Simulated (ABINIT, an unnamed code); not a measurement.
# SrTiO3 (Tausonite): one GW calculation in two programs, part 2 of 2

At matched settings, how closely do two programs agree for SrTiO3 (Tausonite)?

ABINIT 10.8.3 and the unnamed code; PBE and many-body steps on it, plane waves. Known limits of the many-body steps: not at the basis limit; no spin-orbit coupling; coarse k mesh.

So far. Step 3 (Screening, 4×4×4 mesh, 238 bands, screening to 212.2 eV): Local fields lower ε∞ by 6 %. On a Γ-centred mesh this coarse the value itself is usually too large, while a short band sum pulls it down. Step 4 (ABINIT, norm-conserving, Godby-Needs plasmon pole): The gap on the mesh goes from 1.91 eV to 3.48 eV, a correction of +1.57 eV.

### 6. ABINIT, norm-conserving, contour deformation

This step: G0W0 on PBE, plane waves, norm-conserving pseudopotentials.

run.abi

```
acell 3*1.0 Angstrom
rprim 
  3.905280000000 0.000000000000 0.000000000000
  0.000000000000 3.905280000000 0.000000000000
  0.000000000000 0.000000000000 3.905280000000
ntypat 3
znucl 38 22 8
natom 5
typat 1 2 3 3 3
xred 
  0.500000000000 0.500000000000 0.500000000000
  0.000000000000 0.000000000000 0.000000000000
  0.500000000000 0.000000000000 0.000000000000
  0.000000000000 0.500000000000 0.000000000000
  0.000000000000 0.000000000000 0.500000000000
pp_dirpath "pseudos"
pseudos "Sr.upf, Ti.upf, O.upf"
ecut 38
ngkpt 4 4 4
nshiftk 1
shiftk 0 0 0
kptopt 1
chksymbreak 0
istwfk *1
occopt 1
irdwfk 1
optdriver 4
nband 238
gwcalctyp 2
ecutsigx 38
symsigma 1
nkptgw 2
kptgw 
  0.5000000000 0.5000000000 0.5000000000
  0.0000000000 0.0000000000 0.0000000000
bdgw 
  18 23
  18 23
ecuteps 7.8
irdscr 1
indata_prefix "in"
outdata_prefix "out"
tmpdata_prefix "tmp"
```

On the command line:

```sh
$ OMP_NUM_THREADS=1 mpirun -n 4 abinit run.abi > log
```

Numbers of over 12 decimals in the logs are rounded to 6 here.

The program printed:

```text
.Version 10.8.3 of ABINIT. v10.8.2 released Aug 2026.

 Symmetries : space group Pm -3 m (#221); Bravais cP (primitive cubic)
[... echo of the input left out ...]
== DATASET  1 ==================================================================
-   mpi_nproc: 4, omp_nthreads: 1 (-1 if OMP is not activated)

--- !DatasetInfo
iteration_state: {dtset: 1, }
dimensions: {natom: 5, nkpt: 10, mband: 238, nsppol: 1, nspinor: 1, nspden: 1, mpw: 4632, }
cutoff_energies: {ecut:  38.0, pawecutdg:  -1.0, }
electrons: {nelect:   4.00000000E+01, charge:   0.00000000E+00, occopt:   1.00000000E+00, tsmear:   1.00000000E-02, }

 SIGMA: Calculation of the GW corrections

 Based on a program developped by R.W. Godby, V. Olevano, G. Onida, and L. Reining.
 Incorporated in ABINIT by V. Olevano, G.-M. Rignanese, and M. Torrent.
.Using double precision arithmetic ; gwpc =  8

[... cell and pseudopotentials left out ...]
--------------------------------------------------------------------------------

 ==== K-mesh for the wavefunctions ====
 Number of points in the irreducible wedge :    10
[... list of points left out ...]
 Together with 48 symmetry operations and time-reversal symmetry
 yields    64 points in the full Brillouin Zone.

 ==== Q-mesh for screening function ====
 Number of points in the irreducible wedge :    10
[... list of points left out ...]
 Together with 48 symmetry operations and time-reversal symmetry
 yields    64 points in the full Brillouin Zone.

 vcoul_init : cutoff-mode = AUXILIARY_FUNCTION
 q-points for optical limit:   1
     1)      0.000010    0.000020    0.000030
 setmesh: FFT mesh size selected  =    45x   45x   45
          total number of points  =        91125

 Number of electrons calculated from density =   40.0000; Expected =   40.0000
[...]
number of omega for Sigma on real axis              0
 max omega for Sigma on real axis  [eV]           0.00
 zcut for avoiding poles [eV]                     0.10

 EPSILON^-1 parameters (SCR file):
 dimension of the eps^-1 matrix on file            437
 dimension of the eps^-1 matrix used               437
 number of plane-waves for wavefunctions          4457
 number of bands                                   238
 number of q-points in IBZ                          10
 number of frequencies                              24
 number of real frequencies                         16
 number of imag frequencies                          8

 matrix elements of self-energy operator (all in [eV])

 Perturbative Calculation

--- !SelfEnergy_ee
iteration_state: {dtset: 1, }
kpoint     : [   0.500,    0.500,    0.500, ]
spin       : 1
KS_gap     :    4.517
QP_gap     :    6.181
Delta_QP_KS:    1.665
data: !SigmaeeData |
     Band     E0 <VxcDFT>   SigX SigC(E0)      Z dSigC/dE  Sig(E)    E-E0       E
       18   6.925 -20.195 -25.189   4.543   0.711  -0.407 -20.515  -0.320   6.605
       18   0.000   0.000   0.000   0.000   0.000   0.000   0.000   0.000   0.000
       19   6.925 -20.195 -25.189   4.543   0.711  -0.407 -20.515  -0.320   6.605
[...]
--- !SelfEnergy_ee
iteration_state: {dtset: 1, }
kpoint     : [   0.000,    0.000,    0.000, ]
spin       : 1
KS_gap     :    2.263
QP_gap     :    3.888
Delta_QP_KS:    1.625
data: !SigmaeeData |
     Band     E0 <VxcDFT>   SigX SigC(E0)      Z dSigC/dE  Sig(E)    E-E0       E
[...]
23   8.833 -18.883 -11.450  -5.688   0.735  -0.361 -17.600   1.283  10.116
       23   0.000   0.000   0.000   0.000   0.000   0.000   0.000   0.000   0.000

== END DATASET(S) ==============================================================
================================================================================

 -outvars: echo values of variables after computation  --------
           etotal      0.0000000000E+00
            nband         238
             nkpt          10
          spgroup         221
 [... the other variables as echoed above ...]

 Calculation completed.
```

This step gave:

```
G0W0 gap on the points computed              : 3.511 eV
starting gap on the mesh                     : 1.908 eV
k of the valence top                         : 0.5, 0.5, 0.5
k of the conduction bottom                   : 0, 0, 0
Z at the valence top                         : 0.711
Z at the conduction bottom                   : 0.735
least direct G0W0 gap on the computed points : 3.889 eV
```

Against G0W0 in ABINIT (4×4×4 mesh, 238 bands, screening to 212.2 eV, Godby-Needs plasmon pole), the gap moves by +0.033 eV.

### 7. The unnamed code, norm-conserving, Godby-Needs plasmon pole

This step: unnamed code; G0W0 on PBE, plane waves, norm-conserving pseudopotentials.

G0W0 replaces the xc potential by the self-energy, built once from these orbitals. Only a window of levels is corrected, while the sums run over the empty bands that the input names.

input.yaml

```yaml
crystal:
  lattice:
    - [3.90528, 0.0, 0.0]
    - [0.0, 3.90528, 0.0]
    - [0.0, 0.0, 3.90528]
  atoms:
    - { symbol: Sr, position: [0.5, 0.5, 0.5] }
    - { symbol: Ti, position: [0.0, 0.0, 0.0] }
    - { symbol: O, position: [0.5, 0.0, 0.0] }
    - { symbol: O, position: [0.0, 0.5, 0.0] }
    - { symbol: O, position: [0.0, 0.0, 0.5] }
kpoints:
  mp_grid: { grid: [4, 4, 4] }
hamiltonian:
  xc: pbe
  pseudopotentials: { kind: nc, accuracy: standard }
scf:
  occupations: { method: fixed }
gw:
  n_empty_bands: 218
  ecut_chi: 212.25
  qp_bands: [v2, c2]
  qp_kpoints: [[0.5, 0.5, 0.5], [0.0, 0.0, 0.0]]
  screening: { model: godby_needs }
  pair_densities: pseudo
  plasmon_pole_fit_frequency: 30.4305
basis:
  ecutwfc: 1034.03
```

On the command line:

```sh
$ dft run input.yaml --threads 4 --pin off --max-ram 14745MiB --backend cpu --events-out ev --progress --plain --runs-dir out
```

The program printed:

```text
Warning: basis.ecutwfc = 1034.03 eV is below the records' recommended 1142.878222 eV, and the density's cutoff is lower with it unless basis.ecutrho_ratio is high enough to keep the records' density cutoff: compare with a run at a higher cutoff
Engine: dft, aarch64-unknown-linux-gnu
Pseudopotentials: kind: nc
Pseudopotential: Sr, nc, valence charge 10, recommended cutoff 925.187132 eV (normal), Sr.nc.paw (PseudoDojo's, or run here from an input of PseudoDojo's; its table is named by hamiltonian.pseudopotentials.accuracy)
Pseudopotential: Ti, nc, valence charge 12, recommended cutoff 1142.878222 eV (normal), Ti.nc.paw (PseudoDojo's, or run here from an input of PseudoDojo's; its table is named by hamiltonian.pseudopotentials.accuracy)
Pseudopotential: O, nc, valence charge 6, recommended cutoff 1142.878222 eV (normal), O.nc.paw (PseudoDojo's, or run here from an input of PseudoDojo's; its table is named by hamiltonian.pseudopotentials.accuracy)
Functional definition: PBE
  parameter kappa = 0.804
  parameter beta = 0.066725
  exchange = pbe_x(kappa = kappa, mu = beta*pi^2/3)
  correlation = pbe_c(beta = beta)
Crystal: 5 atoms, lattice volume = 59.560 Å³
Basis set: ecut = 1034.03 eV, 4457 PW (Γ)
Bands: 25, of which v1, the nominal top of the filled ones, is band 20 counted from 1 (19 counted from 0)
Symmetry: 48 space group operations
Space group: Pm-3m (ITA 221), of the structure as read, at distance tolerance 3.9e-5 Å
k-points: 10 of 64
Non-local potential: Sr, projectors of the file, l = 0: 2, l = 1: 2, l = 2: 2
Non-local potential: Ti, projectors of the file, l = 0: 2, l = 1: 2, l = 2: 2
Non-local potential: O, projectors of the file, l = 0: 2, l = 1: 2, l = 2: 1
Initial density: superposition of atomic densities (chi_scale 0.1, normalization cell, long waves kept (reshape's long-wave potential 0.00 eV rms))
Initial wavefunctions: pseudopotential atomic-orbital guess
Functional: x = pbe(κ = 0.804, μ = 0.219515), c = pbe(β = 0.066725)
SCF iter   1: F=—  HF=-3906.312275 eV  |F-HF|=—  |Δ(HF+E_count)|=         —  Δρ=5.13e-2  dr2=1.46e0  ethr=3.10e-3  ⟨swp⟩=4.1  Hψ=990  notcnv=0  defer=19
preconditioner: auto → Resta (q_TF=auto, 2.553 Å⁻¹)  ε∞=5.2  [insulator: Δε(μ)=2.317 eV  Ē_g=12.915 eV  n_scr=18 (ndim 8)  ℏωp=26.4 eV  f_vac=0.000  ε∞_Penn≈5.2]
SCF iter   2: F=—  HF=-3905.998366 eV  |F-HF|=—  |Δ(HF+E_count)|=   3.14e-1  Δρ=3.02e-2  dr2=4.09e-1  ethr=3.10e-3  ⟨swp⟩=2.4  Hψ=365  notcnv=0  defer=25
SCF iter   3: F=—  HF=-3905.960479 eV  |F-HF|=—  |Δ(HF+E_count)|=   3.79e-2  Δρ=2.00e-2  dr2=2.32e-1  ethr=1.02e-3  ⟨swp⟩=2.2  Hψ=461  notcnv=0  defer=25
SCF iter   4: F=—  HF=-3905.923832 eV  |F-HF|=—  |Δ(HF+E_count)|=   3.66e-2  Δρ=4.13e-3  dr2=5.93e-3  ethr=5.80e-4  ⟨swp⟩=3.0  Hψ=457  notcnv=0  defer=25
SCF iter   5: F=—  HF=-3905.928116 eV  |F-HF|=—  |Δ(HF+E_count)|=   4.28e-3  Δρ=7.15e-4  dr2=2.38e-4  ethr=1.48e-5  ⟨swp⟩=2.4  Hψ=466  notcnv=0  defer=25
SCF iter   6: F=—  HF=-3905.928471 eV  |F-HF|=—  |Δ(HF+E_count)|=   3.55e-4  Δρ=1.40e-4  dr2=9.36e-6  ethr=5.95e-7  ⟨swp⟩=2.0  Hψ=414  notcnv=0  defer=21
SCF iter   7: F=—  HF=-3905.928485 eV  |F-HF|=—  |Δ(HF+E_count)|=   1.43e-5  Δρ=2.62e-5  dr2=4.03e-7  ethr=2.34e-8  ⟨swp⟩=2.0  Hψ=379  notcnv=0  defer=14
SCF iter   8: F=-3905.928486 eV  HF=-3905.928486 eV  |F-HF|=6.59e-10  |Δ(HF+E_count)|=   4.54e-7  Δρ=6.31e-6  dr2=1.23e-8  ethr=2.50e-10  ⟨swp⟩=9.8  Hψ=1143  notcnv=0
SCF 1 converged in 8 iterations: F = -3905.928486 eV  dr2 = 1.23e-8
NSCF: frozen V_eff on 10 k-points
G₀W₀ screening: q 1/10
[... further progress lines ...]
SCF converged after 8 iterations
Free energy (F): -3905.928486 eV
Harris-Foulkes:  -3905.928486 eV  (|F-HF|=6.59e-10)
Internal energy: -3905.928486 eV  (E = F + TS)
E sigma→0 (E₀):  -3905.928486 eV
Fermi energy:    10.051294 eV
--- Per-component energies (eV) ---
  E_band       = -202.443520
  E_kinetic    = 1781.084772
  E_local      = -2760.483609  (includes V_loc(G=0)·N_el)
  E_nonlocal   = -47.055457
  E_hartree    = 821.773892
  E_xc         = -810.153143
  E_vxc        = -819.540766  (∫ρ·V_xc dr)
  E_ewald      = -2891.094941
  E_smearing   = -0.000000  (= −TS)
  E_closure    = -0.000000  (closes the sum)
  Σ components = -3905.928486   (vs F -3905.928486, Δ=0.00e0)
--- Band table (eV; the first three rows and the last of 10) ---
  k-point 0: bands = [... 16 lower, 8.8851, 9.6959, 9.6959, 9.6959, 11.9414, 11.9414, 11.9414, 14.4194, ... 1 higher]
  k-point 1: bands = [... 16 lower, 8.3925, 8.4531, 9.4555, 9.4555, 12.0224, 12.9979, 12.9979, 14.4285, ... 1 higher]
  k-point 2: bands = [... 16 lower, 7.7103, 8.0868, 9.3217, 9.3217, 12.1075, 13.8636, 13.8636, 14.4342, ... 1 higher]
  k-point 9: bands = [... 16 lower, 6.3355, 10.0513, 10.0513, 10.0513, 14.5502, 14.5502, 14.5502, 17.0466, ... 1 higher]
--- G₀W₀: ω_p = 30.4305 eV, 64 q-points, 218 empty bands' worth ---
  eigenvalues of the whole cell's RPA ε∞ on this k-mesh (on a slab, of 1 + 4πα/V) = 6.4339, 6.4339, 6.4339; static W/v taken at q = 0 is 0.155428
  GN-PPA: 4313202/11278695 pairs with Re ω̃² < 0 across q-mesh
  bands read: the sum over 238 bands ends inside a degenerate multiplet in 5 slots, whose members it reads at an even weight; the widest, k=0: bands 238 to 240 (counted from 1) at 1/3 each
    ik  band        ε_KS         Σx   Σc(E_QP)       V_xc       Z   E_QP_lin       E_QP  E_QP is
     0    19      9.6959   -25.4215     4.5769   -20.5387  0.7682     9.3894     9.3899  root
     0    20      9.6959   -25.4215     4.5769   -20.5387  0.7682     9.3894     9.3899  root
     0    21     11.9414   -11.4710    -6.1425   -18.8957  0.7799    13.2347    13.2235  root
     0    22     11.9414   -11.4710    -6.1425   -18.8957  0.7799    13.2347    13.2235  root
     9    19     10.0513   -25.2465     4.7672   -20.1916  0.7605     9.7631     9.7636  root
     9    20     10.0513   -25.2465     4.7672   -20.1916  0.7605     9.7631     9.7636  root
     9    21     14.5502   -12.9748    -7.4328   -21.9883  0.7111    16.0738    16.1310  root
     9    22     14.5502   -12.9748    -7.4328   -21.9883  0.7111    16.0738    16.1310  root
```

It took 35 s on 4 threads; peak memory 1 GiB; 2.3 min of CPU time.

The column dr2 measures how far the density is from self-consistency, as an energy; F and HF (Harris–Foulkes) agree once it is small.

This step gave:

- G0W0 gap on the points computed: 3.460 eV
- starting gap on the mesh: 1.890 eV
- Z at the valence top: 0.7605
- Z at the conduction bottom: 0.7799
- k of the valence top: -0.5, -0.5, -0.5
- k of the conduction bottom: 0, 0, 0
- gap by the linearised equation: 3.472 eV

Against G0W0 in ABINIT (4×4×4 mesh, 238 bands, screening to 212.2 eV, Godby-Needs plasmon pole), the gap moves by −0.018 eV.

### 8. The unnamed code, PAW, contour deformation

This step: G0W0 on PBE, plane waves, PAW.

input.yaml, the sections that differ from step 7:

```yaml
hamiltonian:
  xc: pbe
gw:
  n_empty_bands: 218
  ecut_chi: 212.25
  qp_bands: [v2, c2]
  qp_kpoints: [[0.5, 0.5, 0.5], [0.0, 0.0, 0.0]]
  screening: { model: contour_deformation }
# crystal, kpoints, scf: as in step 7
# basis: removed
```

The program printed:

```text
[...]
Crystal: 5 atoms, lattice volume = 59.560 Å³
Basis set: ecut = 420 eV, 1189 PW (Γ)
Bands: 25, of which v1, the nominal top of the filled ones, is band 20 counted from 1 (19 counted from 0)
Symmetry: 48 space group operations
[...]
k-points: 10 of 64
[...]
SCF iter   1: F=—  HF=-7754.447954 eV  |F-HF|=—  |Δ(HF+E_count)|=         —  Δρ=1.49e-3  dr2=4.62e-4  ethr=1.77e-3  ⟨swp⟩=4.5  Hψ=1067  notcnv=0  defer=22
[...]
SCF iter   6: F=-7754.450213 eV  HF=-7754.450213 eV  |F-HF|=3.30e-9  |Δ(HF+E_count)|=   1.23e-7  Δρ=3.51e-6  dr2=6.81e-9  ethr=2.50e-10  ⟨swp⟩=9.3  Hψ=963  notcnv=0
SCF 1 converged in 6 iterations: F = -7754.450213 eV  dr2 = 6.81e-9
[...]
NSCF: frozen V_eff on 10 k-points
G₀W₀ screening: q 1/10
[... further progress lines ...]
SCF converged after 6 iterations
Free energy (F): -7754.450213 eV
[...]
Internal energy: -7754.450213 eV  (E = F + TS)
E sigma→0 (E₀):  -7754.450213 eV
Fermi energy:    9.995877 eV
[...]
--- Band table (eV; the first three rows and the last of 10) ---
  k-point 0: bands = [... 16 lower, 8.8230, 9.6503, 9.6503, 9.6503, 11.8636, 11.8636, 11.8636, 14.3193, ... 1 higher]
  k-point 1: bands = [... 16 lower, 8.3325, 8.3900, 9.4083, 9.4083, 11.9439, 12.9207, 12.9207, 14.3284, ... 1 higher]
  k-point 2: bands = [... 16 lower, 7.6456, 8.0229, 9.2741, 9.2741, 12.0282, 13.7842, 13.7842, 14.3338, ... 1 higher]
  k-point 9: bands = [... 16 lower, 6.2707, 9.9959, 9.9959, 9.9959, 14.4648, 14.4648, 14.4648, 16.9698, ... 1 higher]
--- G₀W₀: contour deformation, 7 samples at zero and on the imaginary axis and 2 off it, 64 q-points, 218 empty bands' worth ---
[...]
0    19      9.6503   -26.3864     4.4721   -21.5086  0.7226     9.2412     9.2446  root
     0    20      9.6503   -26.3864     4.4721   -21.5086  0.7226     9.2412     9.2446  root
     0    21     11.8636   -12.6229    -6.5090   -20.3002  0.7354    13.0620    13.0318  root
     0    22     11.8636   -12.6229    -6.5090   -20.3002  0.7354    13.0620    13.0318  root
     9    19      9.9959   -26.0786     4.6713   -21.0126  0.7136     9.5979     9.6012  root
     9    20      9.9959   -26.0786     4.6713   -21.0126  0.7136     9.5979     9.6012  root
     9    21     14.4648   -14.5075    -8.0733   -23.8017  0.6645    15.7490    15.6857  root
     9    22     14.4648   -14.5075    -8.0733   -23.8017  0.6645    15.7490    15.6857  root
```

It took 44 s on 4 threads; peak memory 0.64 GiB.

This step gave:

| Property | Result |
| --- | --- |
| G0W0 gap on the points computed | 3.431 eV |
| starting gap on the mesh | 1.868 eV |
| Z at the valence top | 0.7136 |
| Z at the conduction bottom | 0.7354 |
| k of the valence top | -0.5, -0.5, -0.5 |
| k of the conduction bottom | 0, 0, 0 |
| gap by the linearised equation | 3.464 eV |

Against G0W0 in ABINIT (4×4×4 mesh, 238 bands, screening to 212.2 eV, contour deformation), the gap moves by −0.080 eV.

### 9. The unnamed code, norm-conserving, contour deformation

This step: G0W0 on PBE, plane waves, norm-conserving pseudopotentials.

input.yaml: that of step 8 with these lines changed.

```diff
@@ -15,2 +15,3 @@
   xc: pbe
+  pseudopotentials: { kind: nc, accuracy: standard }
 scf:
@@ -23 +24,4 @@
   screening: { model: contour_deformation }
+  pair_densities: pseudo
+basis:
+  ecutwfc: 1034.03
```

The program printed:

```text
[...]
Crystal: 5 atoms, lattice volume = 59.560 Å³
Basis set: ecut = 1034.03 eV, 4457 PW (Γ)
Bands: 25, of which v1, the nominal top of the filled ones, is band 20 counted from 1 (19 counted from 0)
Symmetry: 48 space group operations
[...]
k-points: 10 of 64
[...]
0    21     11.9414   -11.4710    -6.2193   -18.8957  0.7373    13.1790    13.1468  root
     0    22     11.9414   -11.4710    -6.2193   -18.8957  0.7373    13.1790    13.1468  root
     9    19     10.0513   -25.2465     4.6774   -20.1916  0.7143     9.6709     9.6739  root
     9    20     10.0513   -25.2465     4.6774   -20.1916  0.7143     9.6709     9.6739  root
     9    21     14.5502   -12.9748    -7.7397   -21.9883  0.6664    15.8933    15.8241  root
     9    22     14.5502   -12.9748    -7.7397   -21.9883  0.6664    15.8933    15.8241  root
[key lines of the parts left out:]
SCF converged after 8 iterations
Free energy (F): -3905.928486 eV
Fermi energy:    10.051294 eV
```

Run time: 56 s. Hardware: 4 threads; peak memory 1 GiB.

Numbers from this step:

```yaml
g0w0_gap_on_the_points_computed: 3.473 eV
starting_gap_on_the_mesh: 1.890 eV
k_of_the_valence_top: -0.5, -0.5, -0.5
k_of_the_conduction_bottom: 0, 0, 0
gap_by_the_linearised_equation: 3.508 eV
```

Against G0W0 in ABINIT (4×4×4 mesh, 238 bands, screening to 212.2 eV, contour deformation), the gap moves by −0.038 eV.

### 10. The runs together

Times are wall times on the hardware named with each run, good to a factor of about two.

```csv
run,mesh,bands,screening cutoff (eV),DFT gap (eV),gap on the mesh (eV),direct (eV),ε∞ used,time
"ABINIT, norm-conserving, Godby-Needs plasmon pole",4×4×4,238,212.2,1.908,3.478,3.854,6.39,-
"ABINIT, norm-conserving, contour deformation",4×4×4,238,212.2,1.908,3.511,3.889,6.39,-
"unnamed code, norm-conserving, Godby-Needs plasmon pole",4×4×4,238,212.25,1.890,3.460,-,6.43,35 s
"unnamed code, PAW, contour deformation",4×4×4,238,212.25,1.868,3.431,-,6.52,44 s
"unnamed code, norm-conserving, contour deformation",4×4×4,238,212.25,1.890,3.473,-,6.43,56 s
```

### 11. Results

```yaml
abinit_norm_conserving_godby_needs_plasmon_pole: 3.478 eV
abinit_norm_conserving_contour_deformation: 3.511 eV
dft_norm_conserving_godby_needs_plasmon_pole: 3.460 eV
dft_paw_contour_deformation: 3.431 eV
dft_norm_conserving_contour_deformation: 3.473 eV
known_limits: not at the basis limit; no spin-orbit coupling; coarse k mesh
```

In words: unnamed code, norm-conserving, Godby-Needs plasmon pole lies −0.018 eV from ABINIT, norm-conserving, Godby-Needs plasmon pole; the starts differ by −0.018 eV and the shifts by −0.001 eV. The unnamed code solves the quasiparticle equation for its root while ABINIT linearises it; linearised, the unnamed code gives 3.472 eV, −0.006 eV from ABINIT. The unnamed code, PAW, contour deformation lies −0.080 eV from ABINIT, norm-conserving, contour deformation; the starts differ by −0.040 eV and the shifts by −0.040 eV. The unnamed code solves the quasiparticle equation for its root while ABINIT linearises it; linearised, the unnamed code gives 3.464 eV, −0.047 eV from ABINIT. The unnamed code, norm-conserving, contour deformation lies −0.038 eV from ABINIT, norm-conserving, contour deformation; the starts differ by −0.018 eV and the shifts by −0.021 eV. The unnamed code solves the quasiparticle equation for its root while ABINIT linearises it; linearised, the unnamed code gives 3.508 eV, −0.003 eV from ABINIT. Rows with PAW differ in potentials and in the treatment of core-valence exchange; only pairs with norm-conserving files and the same frequency model test the programs themselves. The unnamed code builds its density on the GW mesh itself and its time holds the whole chain; ABINIT read a density from a denser mesh. Bands and cutoff are finite, so the gap is not at the basis limit. The miss can reach some tenths of an eV and take either sign; the mesh is an error of its own. In the G0W0 runs levels were corrected at 2 k points alone, so a gap called «on the mesh» is the least over those, and an edge elsewhere would be missed. The 4×4×4 mesh is coarse for this cell (its supercell is 16 Å along the shortest edge). The RPA ε∞ on it, from the PBE start, is 6.43; such meshes misread the long-range screening, most where the gap is narrow. This is the ideal cubic cell; many perovskites, halides above all, are cubic only on average, and local tilts or off-centring can widen the gap. The many-body steps are scalar-relativistic: spin-orbit coupling is not in them.

[Paths, hosts, dates, memory and timing lines, banners, echoed tables and standing remarks are left out of the program output.]

[Logs are printed without paths, hosts, clocks, repeated set-up lines and the standing remarks that a program may print on its own settings, such as how far it seeks lower states.]

[Runs of the session that timed out or met a known fault of the program may be left out.]

[Hosts, paths, dates, database ids (printed as entryN), source tags and the programs' standing remarks are cut or masked in the printed files.]

[G0W0 gaps are taken among the corrected bands and points alone; a level outside them can change the order at an edge.]

[Where the unnamed code stands beside ABINIT at settings called matched, ABINIT's density can come from a denser mesh and the files from another edition; pairs whose starting gaps differed by over 0.03 eV were left out, so agreement reads better than it is.]
